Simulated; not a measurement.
**F_N in AlN (F-43m), charge +1**

Aim: the structure, spin and electronic states of F_N in AlN (F-43m) with charge +1. The model is a cell of 54 host atoms with 1 N taken out and 1 F put in.

Calculated with an electronic-structure code; plane-wave PAW DFT, r2SCAN and PBEsol; relaxation and single points of a defect supercell at fixed charge in a uniform background.

**1. The structure**

The cell holds 54 atoms: 27 Al, 26 N and 1 F. Its edges and angles: a = 9.269 Å, b = 9.269 Å, c = 9.269 Å, α = 60.0°, β = 60.0°, γ = 60.0°. It derives from AlN (space group F-43m). Nearest the centre at fractional (0.417, 0.417, 0.417): F28 at 0.00 Å, Al29 at 1.89 Å, Al45 at 1.89 Å, Al33 at 1.89 Å, Al27 at 1.89 Å, N30 at 3.09 Å, N24 at 3.09 Å, N12 at 3.09 Å. The cell carries charge +1.

Structure file:

```xyz
54
Lattice="0.0000 6.5542 6.5542 6.5542 0.0000 6.5542 6.5542 6.5542 0.0000" Properties=species:S:1:pos:R:3 pbc="T T T"
Al    0.0000    0.0000    0.0000
N     1.0924    1.0924    1.0924
Al    2.1847    2.1847    0.0000
N     3.2771    3.2771    1.0924
Al    4.3695    4.3695    0.0000
N     5.4618    5.4618    1.0924
Al    2.1847    0.0000    2.1847
N     3.2771    1.0924    3.2771
Al    4.3695    2.1847    2.1847
N     5.4618    3.2771    3.2771
Al    6.5542    4.3695    2.1847
N     7.6466    5.4618    3.2771
Al    4.3695    0.0000    4.3695
N     5.4618    1.0924    5.4618
Al    6.5542    2.1847    4.3695
N     7.6466    3.2771    5.4618
Al    8.7389    4.3695    4.3695
N     9.8313    5.4618    5.4618
Al    0.0000    2.1847    2.1847
N     1.0924    3.2771    3.2771
Al    2.1847    4.3695    2.1847
N     3.2771    5.4618    3.2771
Al    4.3695    6.5542    2.1847
N     5.4618    7.6466    3.2771
Al    2.1847    2.1847    4.3695
N     3.2771    3.2771    5.4618
Al    4.3695    4.3695    4.3695
F     5.4618    5.4618    5.4618
Al    6.5542    6.5542    4.3695
N     7.6466    7.6466    5.4618
Al    4.3695    2.1847    6.5542
N     5.4618    3.2771    7.6466
Al    6.5542    4.3695    6.5542
N     7.6466    5.4618    7.6466
Al    8.7389    6.5542    6.5542
N     9.8313    7.6466    7.6466
Al    0.0000    4.3695    4.3695
N     1.0924    5.4618    5.4618
Al    2.1847    6.5542    4.3695
N     3.2771    7.6466    5.4618
Al    4.3695    8.7389    4.3695
N     5.4618    9.8313    5.4618
Al    2.1847    4.3695    6.5542
N     3.2771    5.4618    7.6466
Al    4.3695    6.5542    6.5542
N     5.4618    7.6466    7.6466
Al    6.5542    8.7389    6.5542
N     7.6466    9.8313    7.6466
Al    4.3695    4.3695    8.7389
N     5.4618    5.4618    9.8313
Al    6.5542    6.5542    8.7389
N     7.6466    7.6466    9.8313
Al    8.7389    8.7389    8.7389
N     9.8313    9.8313    9.8313
```

The host's dielectric constants go in as inputs: 4.64 for the electrons alone, 8.51 with the ions, computed on the host (DFPT, PBEsol, on the r2SCAN cell), and a cell off the functional's own equilibrium shifts the ionic part.

The cell's shortest repeat is 9.3 Å.

Spin is on, and the cell's moment is fixed at 1 μB.

**2. Relaxing the atoms, r2SCAN**

Each atom starts 0.05 Å or so off its site in a random direction: a symmetric start keeps its symmetry, and would miss off-centre moves and Jahn–Teller distortions. Forces are taken at one point at (¼, ¼, ¼). The cell holds 1 electron fewer than the neutral one, with a uniform background that keeps it neutral on the whole. The electron count is odd, so at least one spin is unpaired; this run locks the moment at 1 μB.

Contents of qp1_M1.relax/input.yaml:

```yaml
crystal:
  lattice:
    - [0.0, 6.55418986, 6.55418986]
    - [6.55418986, 0.0, 6.55418986]
    - [6.55418986, 6.55418986, 0.0]
  atoms:
    - { symbol: Al, position: [0.0, 0.0, 0.0] }
    - { symbol: "N", position: [0.08333333, 0.08333333, 0.08333333] }
    - { symbol: Al, position: [0.0, 0.0, 0.33333333] }
    - { symbol: "N", position: [0.08333333, 0.08333333, 0.41666667] }
    - { symbol: Al, position: [0.0, 0.0, 0.66666667] }
    - { symbol: "N", position: [0.08333333, 0.08333333, 0.75] }
    - { symbol: Al, position: [0.0, 0.33333333, 0.0] }
    - { symbol: "N", position: [0.08333333, 0.41666667, 0.08333333] }
    - { symbol: Al, position: [0.0, 0.33333333, 0.33333333] }
    - { symbol: "N", position: [0.08333333, 0.41666667, 0.41666667] }
    - { symbol: Al, position: [0.0, 0.33333333, 0.66666667] }
    - { symbol: "N", position: [0.08333333, 0.41666667, 0.75] }
    - { symbol: Al, position: [0.0, 0.66666667, 0.0] }
    - { symbol: "N", position: [0.08333333, 0.75, 0.08333333] }
    - { symbol: Al, position: [0.0, 0.66666667, 0.33333333] }
    - { symbol: "N", position: [0.08333333, 0.75, 0.41666667] }
    - { symbol: Al, position: [0.0, 0.66666667, 0.66666667] }
    - { symbol: "N", position: [0.08333333, 0.75, 0.75] }
    - { symbol: Al, position: [0.33333333, 0.0, 0.0] }
    - { symbol: "N", position: [0.41666667, 0.08333333, 0.08333333] }
    - { symbol: Al, position: [0.33333333, 0.0, 0.33333333] }
    - { symbol: "N", position: [0.41666667, 0.08333333, 0.41666667] }
    - { symbol: Al, position: [0.33333333, 0.0, 0.66666667] }
    - { symbol: "N", position: [0.41666667, 0.08333333, 0.75] }
    - { symbol: Al, position: [0.33333333, 0.33333333, 0.0] }
    - { symbol: "N", position: [0.41666667, 0.41666667, 0.08333333] }
    - { symbol: Al, position: [0.33333333, 0.33333333, 0.33333333] }
    - { symbol: F, position: [0.41666667, 0.41666667, 0.41666667] }
    - { symbol: Al, position: [0.33333333, 0.33333333, 0.66666667] }
    - { symbol: "N", position: [0.41666667, 0.41666667, 0.75] }
    - { symbol: Al, position: [0.33333333, 0.66666667, 0.0] }
    - { symbol: "N", position: [0.41666667, 0.75, 0.08333333] }
    - { symbol: Al, position: [0.33333333, 0.66666667, 0.33333333] }
    - { symbol: "N", position: [0.41666667, 0.75, 0.41666667] }
    - { symbol: Al, position: [0.33333333, 0.66666667, 0.66666667] }
    - { symbol: "N", position: [0.41666667, 0.75, 0.75] }
    - { symbol: Al, position: [0.66666667, 0.0, 0.0] }
    - { symbol: "N", position: [0.75, 0.08333333, 0.08333333] }
    - { symbol: Al, position: [0.66666667, 0.0, 0.33333333] }
    - { symbol: "N", position: [0.75, 0.08333333, 0.41666667] }
    - { symbol: Al, position: [0.66666667, 0.0, 0.66666667] }
    - { symbol: "N", position: [0.75, 0.08333333, 0.75] }
    - { symbol: Al, position: [0.66666667, 0.33333333, 0.0] }
    - { symbol: "N", position: [0.75, 0.41666667, 0.08333333] }
    - { symbol: Al, position: [0.66666667, 0.33333333, 0.33333333] }
    - { symbol: "N", position: [0.75, 0.41666667, 0.41666667] }
    - { symbol: Al, position: [0.66666667, 0.33333333, 0.66666667] }
    - { symbol: "N", position: [0.75, 0.41666667, 0.75] }
    - { symbol: Al, position: [0.66666667, 0.66666667, 0.0] }
    - { symbol: "N", position: [0.75, 0.75, 0.08333333] }
    - { symbol: Al, position: [0.66666667, 0.66666667, 0.33333333] }
    - { symbol: "N", position: [0.75, 0.75, 0.41666667] }
    - { symbol: Al, position: [0.66666667, 0.66666667, 0.66666667] }
    - { symbol: "N", position: [0.75, 0.75, 0.75] }
  host:
    repeats: [3, 3, 3]
    atoms:
      - { symbol: Al, position: [0.0, 0.0, 0.0] }
      - { symbol: "N", position: [0.25, 0.25, 0.25] }
total_charge: 1
basis:
  ecutwfc: 500
  xc_grid: 2
hamiltonian:
  xc: r2scan
  pseudopotentials: { kind: paw, paw: { folder: soft_1 } }
kpoints:
  mp_grid: { grid: [1, 1, 1], shift: [0.25, 0.25, 0.25] }
magnetization:
  spin_polarized: true
  initial_magnetization: 1
  spin_locking: { lock_magnetization: hard }
scf:
  occupations: { method: fixed }
  max_iter: 80
output:
  forces: true
  charged_corrections:
    epsilon: 4.64
    static_epsilon: 8.51
    defect_position: [0.416667, 0.416667, 0.416667]
relax:
  f_tol: 0.02
  max_steps: 80
  random_displacement: { amplitude: 0.05, seed: 3290 }
checkpoint:
  write: "../qp1_M1.relax.run"
  compress: false
  write_wavefunctions: true
  write_every: 100000
```

On the command line:

```
> dft run input.yaml --threads 4 --pin off --max-ram 7536MiB --backend cpu --events-out ev --progress --plain --runs-dir out
```

Numbers of over 12 decimals in the logs are rounded to 6 here.

The log of the run:

```text
[... repeated set-up lines and file paths are left out, and long positions are rounded to six places ...]
Warning: This run holds its total moment fixed (magnetization.spin_locking.lock_magnetization: hard) and mixes its density by anderson or broyden (scf.mixing.algorithm, typed or taken by auto). [...]
Engine: dft, aarch64-unknown-linux-gnu
Pseudopotentials: kind: paw
Pseudopotential: Al, paw, valence charge 3, recommended cutoff 500 eV (meta_gga), soft_1/Al.paw
Pseudopotential: N, paw, valence charge 5, recommended cutoff 500 eV (meta_gga), soft_1/N.paw
Pseudopotential: F, paw, valence charge 7, recommended cutoff 500 eV (meta_gga), soft_1/F.paw
Functional definition: r2SCAN
  parameter k0 = 0.174
  parameter k1 = 0.065
  parameter a1 = 4.9479
  exchange = r2scan_x(k0 = k0, k1 = k1, a1 = a1)
  correlation = r2scan_c
Crystal: 54 atoms, lattice volume = 563.102 Å³
Basis set: ecut = 500 eV, 14331 PW (Γ), exchange–correlation on 144×144×144 points (8 copies of the dense FFT grid, shifted against one another)
Bands: 163, of which v1, the nominal top of the filled ones, is band 109 counted from 1 (108 counted from 0)
Symmetry: 1 space group operations
k-points: 1
Non-local potential: Al, projectors of the file, l = 0: 2, l = 1: 2, l = 2: 1
Non-local potential: N, projectors of the file, l = 0: 2, l = 1: 2, l = 2: 1
Non-local potential: F, projectors of the file, l = 0: 2, l = 1: 2, l = 2: 1
PAW form: soft (Blöchl's): semilocal exchange-correlation on the pseudo side does not see the compensation charge
PAW frozen core: Al, regenerated for the run's functional (the file was generated under x = pbe(κ = 0.804, μ = 0.219515), c = pbe(β = 0.066725))
PAW frozen core: N, regenerated for the run's functional (the file was generated under x = pbe(κ = 0.804, μ = 0.219515), c = pbe(β = 0.066725))
PAW frozen core: F, regenerated for the run's functional (the file was generated under x = pbe(κ = 0.804, μ = 0.219515), c = pbe(β = 0.066725))
PAW one-centre angular grid: Al, 302 points (default); XC on 160 Gauss nodes
PAW one-centre angular grid: N, 302 points (default); XC on 160 Gauss nodes
PAW one-centre angular grid: F, 302 points (default); XC on 160 Gauss nodes
Initial density: superposition of atomic densities (chi_scale 0.1, normalization cell, long waves kept (reshape's long-wave potential 0.45 eV rms))
Starting moments: Σ|m| = 1 μB on 54 of 54 sites
Initial wavefunctions: pseudopotential atomic-orbital guess
Functional: x = r2scan, c = r2scan; τ floored in thin density (d = 2e-4 eV/Å³)
SCF iter   1: F=—  HF=-25541.435496 eV  |F-HF|=—  |Δ(HF+E_count)|=         —  Δρ=8.03e-2 (↑8.02e-2 ↓8.03e-2)  dr2=2.00e2  dr2_τ=4.16e0  dr2_m=3.83e-3  M=1.000 μB ∫|m|=1.001 μB  β_m=1.20  ethr=3.10e-3  ⟨swp⟩=5.0  Hψ=1075  notcnv=0  defer=102
preconditioner: auto → Resta (q_TF=auto, 2.327 Å⁻¹)  ε∞=3.2  [insulator: Δε(μ)=0.809 eV  Ē_g=15.448 eV  n_scr=112 (ndim 8)  ℏωp=23.1 eV  f_vac=0.000  ε∞_Penn≈3.2]
spin=Collinear: Resta preconditioning applied to the charge; magnetization (m = ρ↑ − ρ↓) channel mixes plain (no charge-response kernel on spin).
SCF iter   2: F=—  HF=-25500.428838 eV  |F-HF|=—  |Δ(HF+E_count)|=    4.10e1  Δρ=3.72e-2 (↑3.70e-2 ↓3.72e-2)  dr2=4.91e1  dr2_τ=3.96e-1  dr2_m=6.73e-3  M=1.000 μB ∫|m|=1.062 μB  β_m=1.20  ethr=3.10e-3  ⟨swp⟩=3.5  Hψ=744  notcnv=0  defer=102  κ⁻¹=1.0e0(r=1)
SCF iter   3: F=—  HF=-25492.520179 eV  |F-HF|=—  |Δ(HF+E_count)|=    7.91e0  Δρ=1.97e-2 (↑1.97e-2 ↓1.95e-2)  dr2=7.02e0  dr2_τ=7.14e-2  dr2_m=3.05e-3  M=1.000 μB ∫|m|=1.151 μB  β_m=1.20  ethr=3.10e-3  ⟨swp⟩=3.0  Hψ=582  notcnv=0  defer=102  κ⁻¹=6.9e-2(r=2)
SCF iter   4: F=—  HF=-25492.591912 eV  |F-HF|=—  |Δ(HF+E_count)|=   7.17e-2  Δρ=1.29e-2 (↑1.29e-2 ↓1.29e-2)  dr2=2.16e0  dr2_τ=2.80e-2  dr2_m=3.94e-4  M=1.000 μB ∫|m|=1.126 μB  β_m=1.20  ethr=3.10e-3  ⟨swp⟩=3.0  Hψ=467  notcnv=0  defer=104  κ⁻¹=5.7e-3(r=3)
SCF iter   5: F=—  HF=-25492.549018 eV  |F-HF|=—  |Δ(HF+E_count)|=   4.29e-2  Δρ=2.61e-3 (↑2.25e-3 ↓2.61e-3)  dr2=9.83e-2  dr2_τ=1.57e-3  dr2_m=8.89e-4  M=1.000 μB ∫|m|=1.088 μB  β_m=1.20  ethr=9.96e-4  ⟨swp⟩=3.5  Hψ=523  notcnv=0  defer=102  κ⁻¹=4.6e-4(r=4)
SCF iter   6: F=—  HF=-25492.559065 eV  |F-HF|=—  |Δ(HF+E_count)|=   1.00e-2  Δρ=1.16e-3 (↑1.16e-3 ↓1.10e-3)  dr2=2.18e-2  dr2_τ=2.85e-4  dr2_m=1.22e-4  M=1.000 μB ∫|m|=1.096 μB  β_m=1.20  ethr=4.53e-5  ⟨swp⟩=2.5  Hψ=479  notcnv=0  defer=105  κ⁻¹=1.2e-4(r=5)
SCF iter   7: F=—  HF=-25492.562576 eV  |F-HF|=—  |Δ(HF+E_count)|=   3.51e-3  Δρ=5.70e-4 (↑5.70e-4 ↓5.64e-4)  dr2=4.61e-3  dr2_τ=7.12e-5  dr2_m=5.01e-5  M=1.000 μB ∫|m|=1.095 μB  β_m=1.20  ethr=1.00e-5  ⟨swp⟩=3.5  Hψ=455  notcnv=0  defer=105  κ⁻¹=2.9e-5(r=6)
SCF iter   8: F=—  HF=-25492.563877 eV  |F-HF|=—  |Δ(HF+E_count)|=   1.30e-3  Δρ=2.19e-4 (↑2.12e-4 ↓2.19e-4)  dr2=6.60e-4  dr2_τ=9.75e-6  dr2_m=8.37e-6  M=1.000 μB ∫|m|=1.091 μB  β_m=1.20  ethr=2.12e-6  ⟨swp⟩=2.5  Hψ=492  notcnv=0  defer=105  κ⁻¹=5.8e-6(r=7)
SCF iter   9: F=—  HF=-25492.564098 eV  |F-HF|=—  |Δ(HF+E_count)|=   2.21e-4  Δρ=9.62e-5 (↑9.44e-5 ↓9.62e-5)  dr2=1.70e-4  dr2_τ=1.77e-6  dr2_m=7.15e-7  M=1.000 μB ∫|m|=1.091 μB  β_m=1.20  ethr=3.04e-7  ⟨swp⟩=2.0  Hψ=451  notcnv=0  defer=105  κ⁻¹=7.6e-7(r=8)
[...]
relax step   9: F+E_penalty+E_count = -25495.66695118 eV  Δ(F+E_penalty+E_count) = -3.675e-4 eV  max|allowed force component| = 1.576e-2 eV/Å  Δτ_max = 0.0069 Å  (7 SCF iters, dr2 threshold 6.45e-7 eV, accepted)
[...]
relax step  10: F+E_penalty+E_count = -25495.66695119 eV  Δ(F+E_penalty+E_count) = -3.554e-9 eV  max|allowed force component| = 1.582e-2 eV/Å  Δτ_max = 0.0000 Å  (2 SCF iters, accepted)
NSCF: frozen V_eff on 1 k-points
the band table was solved once a step of the walk had ended and its energy, with any forces and stress, was formed, with the checks that follow a solve (1879 applications of the Hamiltonian). They found nothing against the state; [...]
iter 1 solved again at ethr=6.11e-12 eV; its pass at ethr=3.10e-3 eV (dr2=1.33e-8 eV) is discarded
SCF iter   1: F=—  HF=-25495.666951 eV  |F-HF|=—  |Δ(HF+E_count)|=         —  Δρ=1.04e-6 (↑1.04e-6 ↓1.04e-6)  dr2=1.33e-8  dr2_τ=2.65e-10  dr2_m=7.31e-12  M=1.000 μB ∫|m|=1.077 μB  β_m=1.20  ethr=6.11e-12  ⟨swp⟩=1.0  Hψ=910  notcnv=0
SCF iter   2: F=-25495.666951 eV  HF=-25495.666951 eV  |F-HF|=3.82e-9  |Δ(HF+E_count)|=   2.96e-9  Δρ=7.76e-7 (↑7.76e-7 ↓7.74e-7)  dr2=7.65e-9  dr2_τ=1.40e-10  dr2_m=4.24e-13  M=1.000 μB ∫|m|=1.077 μB  ethr=6.11e-12  ⟨swp⟩=2.0  Hψ=551  notcnv=0
SCF 11 converged in 2 iterations: F = -25495.666951 eV  dr2 = 7.65e-9
NSCF: frozen V_eff on 1 k-points
the band table was solved once a step of the walk had ended and its energy, with any forces and stress, was formed, with the checks that follow a solve (1274 applications of the Hamiltonian). They found nothing against the state; [...]
SCF converged after 2 iterations
Stability not checked: this state was not tested for a lower state beside it, because the mixer in use, unlike msr1, does not test its closes by its own steps (another_mixer; see scf.mixing.algorithm and scf.lower_state_search)
Magnetization: 1.0000 μB (109.0000 up, 108.0000 down)
Absolute magnetization: 1.0823 μB (∫|ρ↑−ρ↓|, with the PAW one-centre terms)
Spin contamination: 0.0038 ħ² per cell (⟨S²⟩ above its minimum at these occupations)
Per-site moments (μB) at R_I (Å): [(0.00022611, 0.778867), (0.00077653, 0.778164), (0.00126374, 0.778164), [... 51 left out ...]
Free energy (F): -25495.666951 eV
Harris-Foulkes:  -25495.666951 eV  (|F-HF|=3.82e-9)
Internal energy: -25495.666951 eV  (E = F + TS)
E sigma→0 (E₀):  -25495.666951 eV
Fermi energy:    9.549926 (↑ 9.549926, ↓ 6.709177) eV
--- Per-component energies (eV) ---
  E_band       = 270.502083
  E_kinetic    = 4326.868912
  E_local      = -6167.578772  (includes V_loc(G=0)·N_el)
  E_nonlocal   = 1227.557208
  E_hartree    = 2314.981524
  E_xc         = -2608.072282
  E_vxc        = -3198.174425  (∫ρ·V_xc dr)
  E_paw        = -16412.780851  (= ΣΔE_a)
  E_vpaw       = -720.460402  (= ΣTr[D̂ρ^β])
  E_aug_tail   = 0.000141  (compensation charges beyond the density's cutoff)
  E_vtau       = 172.326409  (kinetic-family band-sum trace: ∫τ·v_τ [+ j·A + Jᵃ·Aᵃ] dr)
  E_ewald      = -8174.219837
  E_core_change = -2.422995  (= ΣΔE_core)
  E_smearing   = -0.000000  (= −TS)
  E_closure    = 0.000000  (closes the sum)
  E_deformation_potential = 17.163391  (in the stress; not in F)
  Σ components = -25495.666951   (vs F -25495.666951, Δ=0.00e0)
--- Forces (eV/Å), atoms counted from 1 ---
  atom   1  Al     0.00019683    -0.00113667     0.00010765
  atom   2  N     -0.00021544     0.00114236    -0.00217532
  [... 9 atoms left out ...]
  atom  12  N      0.00194138     0.00240343     0.00187297
  [... 3 atoms left out ...]
  atom  16  N     -0.00297223     0.00222957     0.00355652
  [... 10 atoms left out ...]
  atom  27  Al     0.00370203    -0.00622387    -0.01252126
  atom  28  F      0.01266901     0.01588827     0.00162759
  atom  29  Al     0.00497364    -0.00433631    -0.00307342
  atom  30  N      0.00095008    -0.00011665    -0.00273248
  [... 2 atoms left out ...]
  atom  33  Al    -0.00240950    -0.00661721     0.00092370
  atom  34  N     -0.00157128    -0.00035218    -0.00180386
  [... 10 atoms left out ...]
  atom  45  Al    -0.00472290    -0.00472308     0.01320628
  atom  46  N     -0.00034670     0.00372884     0.00207125
  [... 8 atoms left out ...]
  max |Σ_I F_I| component: 4.49e-3 eV/Å
--- Charged-cell corrections in eV (Makov–Payne, q = +1.000 e, ε = 8.510) ---
  F (periodic)     = -25495.666951  (uncorrected; the corrections below are reported, never added to it)
  E_corr1          = +0.295917  (monopole, q²α_M/2εL)
  F Makov-Payne    = -25495.371034  (F + E_corr1; no measured alignment; for a localised charge, not one spread in a band: unchecked)
  no potential alignment in this run, which stands beside a crystal: run the host's input off dft write-host-input, and read the two finished runs by dft place-levels (neither reads a slab, a wire or a sheet, whose cell leaves a vacuum)
--- Band table (eV) ---
  k-point 0 ↑: bands = ["-20.0402", "-8.8587", "-8.1558", "-7.8440", [... 155 left out ...] "18.0077", "18.3980", "18.4675", "18.7096"]
  k-point 0 ↓: bands = ["-19.9162", "-8.8434", "-8.1375", "-7.8257", [... 155 left out ...] "18.0619", "18.4905", "18.5347", "18.7496"]
--- Relaxed structure (10 steps of the walk, 10 accepted, 0 SCFs on fresh bases) ---
  F+E_penalty+E_count = -25495.66695119 eV   max|allowed force component| = 1.582e-2 eV/Å
  atoms:
    - { symbol: Al, position: [-0.000368, -0.000301, -5.9155933256823626e-5] }
    - { symbol: N, position: [0.083240, 0.083324, 0.084315] }
    [... 9 atoms left out ...]
    - { symbol: N, position: [0.077386, 0.418438, 0.753213] }
    [... 3 atoms left out ...]
    - { symbol: N, position: [0.085616, 0.748261, 0.417127] }
    [... 10 atoms left out ...]
    - { symbol: Al, position: [0.321318, 0.321290, 0.338481] }
    - { symbol: F, position: [0.458225, 0.458507, 0.378099] }
    - { symbol: Al, position: [0.321177, 0.321153, 0.685119] }
    - { symbol: N, position: [0.414681, 0.414753, 0.747191] }
    [... 2 atoms left out ...]
    - { symbol: Al, position: [0.328346, 0.694969, 0.322179] }
    - { symbol: N, position: [0.417383, 0.752519, 0.417490] }
    [... 10 atoms left out ...]
    - { symbol: Al, position: [0.694719, 0.328363, 0.322289] }
    - { symbol: N, position: [0.752337, 0.417455, 0.417500] }
    [... 8 atoms left out ...]
```

Run time: 2.3 min. Hardware: 4 threads of Arm Neoverse V2, shared host; peak memory 1.8 GiB.

Relaxation path:

```csv
step,energy less that of the first step (eV),largest force component (eV/Å)
1,0.0000,3.3834
2,-2.0432,1.7595
3,-2.8848,0.7664
4,-3.0288,0.6382
5,-3.0733,0.3183
6,-3.0941,0.1676
7,-3.1015,0.0703
8,-3.1024,0.0605
9,-3.1028,0.0158
10,-3.1028,0.0158
```

The atoms that moved most (Å, from the sites as typed, ahead of the random displacement, the mean shift of all atoms taken out):

| atom | dx | dy | dz | length |
| --- | --- | --- | --- | --- |
| F28 | 0.019 | 0.018 | 0.540 | 0.541 |
| Al33 | 0.110 | -0.108 | 0.146 | 0.212 |
| Al45 | -0.108 | 0.109 | 0.145 | 0.211 |
| Al27 | -0.048 | -0.047 | -0.164 | 0.177 |
| Al29 | 0.039 | 0.039 | -0.166 | 0.175 |
| N30 | -0.033 | -0.033 | -0.032 | 0.057 |
| N26 | 0.030 | 0.030 | -0.032 | 0.053 |
| N24 | -0.020 | 0.031 | -0.034 | 0.050 |

The largest force component ends at 0.0158 eV/Å, within the tolerance of 0.02 eV/Å. The energy fell by 3.10 eV, counted from the randomly displaced start.

Neighbours of F28 at the end:

```csv
atom,distance (Å)
Al33,1.836
Al45,1.837
Al29,2.390
Al27,2.431
N34,2.744
N46,2.744
N32,2.765
N44,2.766
```

(Continued in part 2 of 2.)

[Logs are printed without paths, hosts, clocks, repeated set-up lines and the standing remarks that a program may print on its own settings, such as how far it seeks lower states.]

[Hosts, paths, dates, database ids (printed as entryN), source tags and the programs' standing remarks are cut or masked in the printed files.]

[A defect's name tells the site on which it was built; relaxed atoms can leave that site.]

[For some hosts the program warned that the k-mesh of the response run may be too coarse for force constants and the static dielectric constant; such warnings are not shown here.]
